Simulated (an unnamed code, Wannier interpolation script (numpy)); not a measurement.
## Strain and the Hall conductivities of SnSb

How sensitive is the Hall response of SnSb to the lattice?

Program: the unnamed code. Level of theory: PBE, plane waves, spinors with spin–orbit coupling; Wannier interpolation. Results are calculated unless marked as measured.

Most raw output is cut from this account.

## 1. Set-up

It takes space group C2/m (No. 12, monoclinic). The conventional cell has a = 3.453 Å, b = 5.389 Å, c = 6.244 Å, α = 90.00°, β = 90.37°, γ = 90.00°. Nearest to Sn lie 2 Sb at 3.12 Å and 6 Sn at 3.20 to 3.45 Å. Sb has 2 Sn at 3.12 Å and 6 Sb at 3.20 to 3.45 Å nearest. Farther neighbours are not listed.

The cell is taken from the Materials Project. The cell comes from a database of computed structures and need not be a phase that has been made.

## 2. Self-consistent run, the unnamed code

A spin Hall current needs spin–orbit coupling here, so the states are spinors from the start. The run fixes the density and the energy scale for the windows of the Wannier step. A path through the zone is solved too, as a test for the model.

The input, input.yaml:

```yaml
crystal:
  lattice:
    - [1.726518664, -2.6947401417, 0.0]
    - [1.726518664, 2.6947401417, 0.0]
    - [-0.0399287756, 0.0, 6.2440223749]
  atoms:
    - { symbol: Sn, position: [0.0, 0.0, 0.0] }
    - { symbol: Sb, position: [0.0, 0.0, 0.5] }
kpoints:
  mp_grid: { grid: [7, 7, 4] }
  band_path:
    path:
      - [0.0, 0.0, 0.0]
      - [-0.5, 0.5, 0.0]
      - [-0.5, 0.5, 0.5]
      - [0.0, 0.0, 0.5]
      - [0.0, 0.0, 0.0]
      - [-0.5, 0.0, 0.5]
    npoints: 15
scf:
  occupations: { method: fermi_dirac, width: 0.05 }
  n_extra_bands: 9
  max_iter: 120
hamiltonian:
  xc: pbe
magnetization:
  noncollinear: true
  spin_orbit: true
output:
  write_bands: true
  eigenvalues: true
checkpoint:
  write: ck
```

Run with:

```console
$ dft run input.yaml --threads 4 --pin off --max-ram 9216MiB --backend cpu --events-out ev --progress --plain --runs-dir out
```

Elapsed: 7 s, on 4 threads of Intel Xeon Platinum 8488C (Sapphire Rapids), shared host; peak memory 0.76 GiB; 26 s of CPU time.

This step gave:

```yaml
fermi_energy: 10.05 eV
```

The run, held to time reversal, converged; its Fermi energy lies at 10.05 eV on this program's zero.

## 3. Wannier functions

The dense sums are done on a tight-binding model made from this coarse mesh. The frozen window covers the Fermi energy, where the model has to be best; the outer window reaches high to give the trial orbitals states to project on.

Trial orbitals: Sn 5s, Sn 5p, Sb 5s and Sb 5p (16 spinor functions). The windows are counted from the Fermi energy of the run before: outer to 13.7 eV above it, frozen to 1.5 eV.

input.yaml, the sections that differ from step 2:

```yaml
kpoints:
  mp_grid: { grid: [7, 7, 4] }
checkpoint:
  read: ck
output:
  wannier:
    kmesh: [5, 5, 3]
    projections:
      - { species: Sn, l: s, shell: 5 }
      - { species: Sn, l: p, shell: 5 }
      - { species: Sb, l: s, shell: 5 }
      - { species: Sb, l: p, shell: 5 }
    seedname: w
    disentanglement: { window: [-1.96, 23.74], frozen_window: [-1.96, 11.59] }
# crystal, scf, hamiltonian, magnetization: as in step 2
```

The job ended after 14 s (4 threads; peak memory 0.79 GiB).

The run warns that some states missed the solver's threshold; the test on the path below shows whether that reached the model.

The run wrote the overlaps, projections and energies for the next step.

## 4. Interpolation on dense meshes

Now the model is summed over the zone. Several meshes show the convergence; the finer ones use the symmetry of the state to skip equivalent points.

A script picks the subspace from the projections, lowers the spread by a short descent, and takes spin and orbital operators from the orthonormalised projections. Pairs of states closer than 0.02 eV are damped in the spin and orbital sums (the key broadening serves the optics alone). Meshes are rounded to multiples of the Wannier mesh, and the results are averaged over the point group, which imposes its zeros and equalities. The tops of the windows are set anew from the energies on the Wannier mesh. 

The input, berry.in:

```
seed = w
model = projections
fermi_energy = 10.04976
temperature = 300
threads = 4
electrons = 9
meshes = 30 30 18  65 65 39  100 100 60
reduce_mesh = true
outer_window = -1.96 23.14
frozen_window = -1.96 12.55
subspace_iterations = 15
spread_steps = 150
start = atomic
broadening = 0.1
bands_file = bands.tsv
path = 0 0 0  -0.5 0.5 0  -0.5 0.5 0.5  0 0 0.5  0 0 0  -0.5 -0 0.5
check_window = 1.5
```

Run with:

```console
$ python berry.py berry.in
```

Elapsed: 34 s, on 4 threads; peak memory 0.24 GiB.

The model misses the run's bands near the Fermi energy by more than 50 meV r.m.s. or 400 meV, so its sums are not taken as properties.

This step gave:

| Item | Value |
| --- | --- |
| least singular value of the projections | 0.3847 |
| miss along the path near the Fermi energy, r.m.s. | 0.1201 eV |
| miss along the path near the Fermi energy, largest | 0.2571 eV |

## 5. The state with spin–orbit coupling, the unnamed code

The cell is changed (volume strain +0.060, counted from the unstrained cell), and the chain is run anew.

The cell differs from the one that the last finished run ended in (a 3.200 → 3.263 Å, b 3.200 → 3.263 Å, c 6.244 → 6.367 Å).

input.yaml, the sections that differ from step 3:

```yaml
crystal:
  lattice:
    - [1.76038057, -2.7475916, 0.0]
    - [1.76038057, 2.7475916, 0.0]
    - [-0.04071189, 0.0, 6.36648528]
  atoms:
    - { symbol: Sn, position: [0.0, 0.0, 0.0] }
    - { symbol: Sb, position: [0.0, 0.0, 0.5] }
kpoints:
  mp_grid: { grid: [7, 7, 4] }
  band_path:
    path:
      - [0.0, 0.0, 0.0]
      - [-0.5, 0.5, 0.0]
      - [-0.5, 0.5, 0.5]
      - [0.0, 0.0, 0.5]
      - [0.0, 0.0, 0.0]
      - [-0.5, 0.0, 0.5]
    npoints: 15
output:
  write_bands: true
  eigenvalues: true
checkpoint:
  write: ck
# scf, hamiltonian, magnetization: as in step 3
```

Run with:

```console
$ dft run input.yaml --threads 4 --pin off --max-ram 9216MiB --backend cpu --events-out ev --progress --plain --runs-dir out
```

Wall time 7.5 s (4 threads); peak memory 0.77 GiB.

This step gave:

```yaml
fermi_energy: 9.215 eV
```

The run, held to time reversal, converged; its Fermi energy lies at 9.22 eV on this program's zero.

## 6. Wannier functions

The Wannier step is made anew for this run.

Trial orbitals: Sn 5s, Sn 5p, Sb 5s and Sb 5p (16 spinor functions). The windows are counted from the Fermi energy of the run before: outer to 13.2 eV above it, frozen to 1.5 eV.

input.yaml, the sections that differ from step 5:

```yaml
kpoints:
  mp_grid: { grid: [7, 7, 4] }
checkpoint:
  read: ck
output:
  wannier:
    kmesh: [5, 5, 3]
    projections:
      - { species: Sn, l: s, shell: 5 }
      - { species: Sn, l: p, shell: 5 }
      - { species: Sb, l: s, shell: 5 }
      - { species: Sb, l: p, shell: 5 }
    seedname: w
    disentanglement: { window: [-2.4, 22.46], frozen_window: [-2.4, 10.72] }
# crystal, scf, hamiltonian, magnetization: as in step 5
```

It took 15 s on 4 threads; peak memory 0.8 GiB; 51 s of CPU time.

The run warns that some states missed the solver's threshold; the test on the path below shows whether that reached the model.

The run wrote the overlaps, projections and energies for the next step.

## 7. Interpolation on dense meshes

The script again builds its own model from the overlaps and sums it.

The input, berry.in:

```
seed = w
model = projections
fermi_energy = 9.21533
temperature = 300
threads = 4
electrons = 9
meshes = 30 30 18  65 65 39  95 95 57
reduce_mesh = true
outer_window = -2.4 21.90
frozen_window = -2.4 11.59
subspace_iterations = 15
spread_steps = 150
start = atomic
broadening = 0.1
bands_file = bands.tsv
path = 0 0 0  -0.5 0.5 0  -0.5 0.5 0.5  0 0 0.5  0 0 0  -0.5 -0 0.5
check_window = 1.5
```

Run with:

```console
$ python berry.py berry.in
```

Elapsed: 36 s, on 4 threads; peak memory 0.24 GiB; 2.2 min of CPU time.

The model misses the run's bands near the Fermi energy by more than 50 meV r.m.s. or 400 meV, so its sums are not taken as properties.

Numbers from this step:

```yaml
least_singular_value_of_the_projections: 0.4118
miss_along_the_path_near_the_fermi_energy_r_m_s: 0.1063 eV
miss_along_the_path_near_the_fermi_energy_largest: 0.2385 eV
```

## 8. The state with spin–orbit coupling, the unnamed code

The cell is changed (volume strain -0.030, counted from the unstrained cell), and the chain is run anew.

The cell differs from the one that the last finished run ended in (a 3.263 → 3.168 Å, b 3.263 → 3.168 Å, c 6.367 → 6.181 Å).

input.yaml, the sections that differ from step 6:

```yaml
crystal:
  lattice:
    - [1.70907789, -2.66751868, 0.0]
    - [1.70907789, 2.66751868, 0.0]
    - [-0.03952543, 0.0, 6.18094713]
  atoms:
    - { symbol: Sn, position: [0.0, 0.0, 0.0] }
    - { symbol: Sb, position: [0.0, 0.0, 0.5] }
kpoints:
  mp_grid: { grid: [7, 7, 4] }
  band_path:
    path:
      - [0.0, 0.0, 0.0]
      - [-0.5, 0.5, 0.0]
      - [-0.5, 0.5, 0.5]
      - [0.0, 0.0, 0.5]
      - [0.0, 0.0, 0.0]
      - [-0.5, 0.0, 0.5]
    npoints: 15
output:
  write_bands: true
  eigenvalues: true
checkpoint:
  write: ck
# scf, hamiltonian, magnetization: as in step 6
```

Run with:

```console
$ dft run input.yaml --threads 4 --pin off --max-ram 9216MiB --backend cpu --events-out ev --progress --plain --runs-dir out
```

Wall time 8.4 s (4 threads); peak memory 0.74 GiB.

Read from the output:

| Property | Result |
| --- | --- |
| Fermi energy | 10.51 eV |

The run, held to time reversal, converged; its Fermi energy lies at 10.51 eV on this program's zero.

## 9. The Wannier set

Trial orbitals: Sn 5s, Sn 5p, Sb 5s and Sb 5p (16 spinor functions). The windows are counted from the Fermi energy of the run before: outer to 13.9 eV above it, frozen to 1.6 eV.

input.yaml, the sections that differ from step 8:

```yaml
kpoints:
  mp_grid: { grid: [7, 7, 4] }
checkpoint:
  read: ck
output:
  wannier:
    kmesh: [5, 5, 3]
    projections:
      - { species: Sn, l: s, shell: 5 }
      - { species: Sn, l: p, shell: 5 }
      - { species: Sb, l: s, shell: 5 }
      - { species: Sb, l: p, shell: 5 }
    seedname: w
    disentanglement: { window: [-1.72, 24.46], frozen_window: [-1.72, 12.07] }
# crystal, scf, hamiltonian, magnetization: as in step 8
```

Wall time 15 s (4 threads); peak memory 0.77 GiB; 53 s of CPU time.

The run warns that some states missed the solver's threshold; the test on the path below shows whether that reached the model.

The run wrote the overlaps, projections and energies for the next step.

## 10. Interpolation on dense meshes

The input, berry.in:

```
seed = w
model = projections
fermi_energy = 10.50755
temperature = 300
threads = 4
electrons = 9
meshes = 30 30 18  65 65 39  100 100 60
reduce_mesh = true
outer_window = -1.72 24.40
frozen_window = -1.72 13.07
subspace_iterations = 15
spread_steps = 150
start = atomic
broadening = 0.05
bands_file = bands.tsv
path = 0 0 0  -0.5 0.5 0  -0.5 0.5 0.5  0 0 0.5  0 0 0  -0.5 -0 0.5
check_window = 1.5
```

Run with:

```console
$ python berry.py berry.in
```

It took 39 s on 4 threads; peak memory 0.25 GiB; 2.4 min of CPU time.

The model misses the run's bands near the Fermi energy by more than 50 meV r.m.s. or 400 meV, so its sums are not taken as properties.

Read from the output:

* least singular value of the projections: 0.3778
* miss along the path near the Fermi energy, r.m.s.: 0.1268 eV
* miss along the path near the Fermi energy, largest: 0.2697 eV

## 11. Outcome

```
comparison : none obtained
```

In words: Fewer than two runs gave values that stand (unstrained: the model missed its limits, volume strain +0.060: the model missed its limits and volume strain -0.030: the model missed its limits), so the series gives no comparison.

[Logs and program files are shortened in this print: banners, set-up blocks, solver, clock and traceback lines can be left out without a mark of their own.]

[Logs are printed without paths, hosts, clocks, repeated set-up lines and the standing remarks that a program may print on its own settings, such as how far it seeks lower states.]

[Hosts, paths, dates, database ids (printed as entryN), source tags and the programs' standing remarks are cut or masked in the printed files.]

[Where a cell is said to come from a database of computed structures, the database is the Materials Project.]

[Lattice constants of own cells that a recipe calls measured were typed without a cited source.]
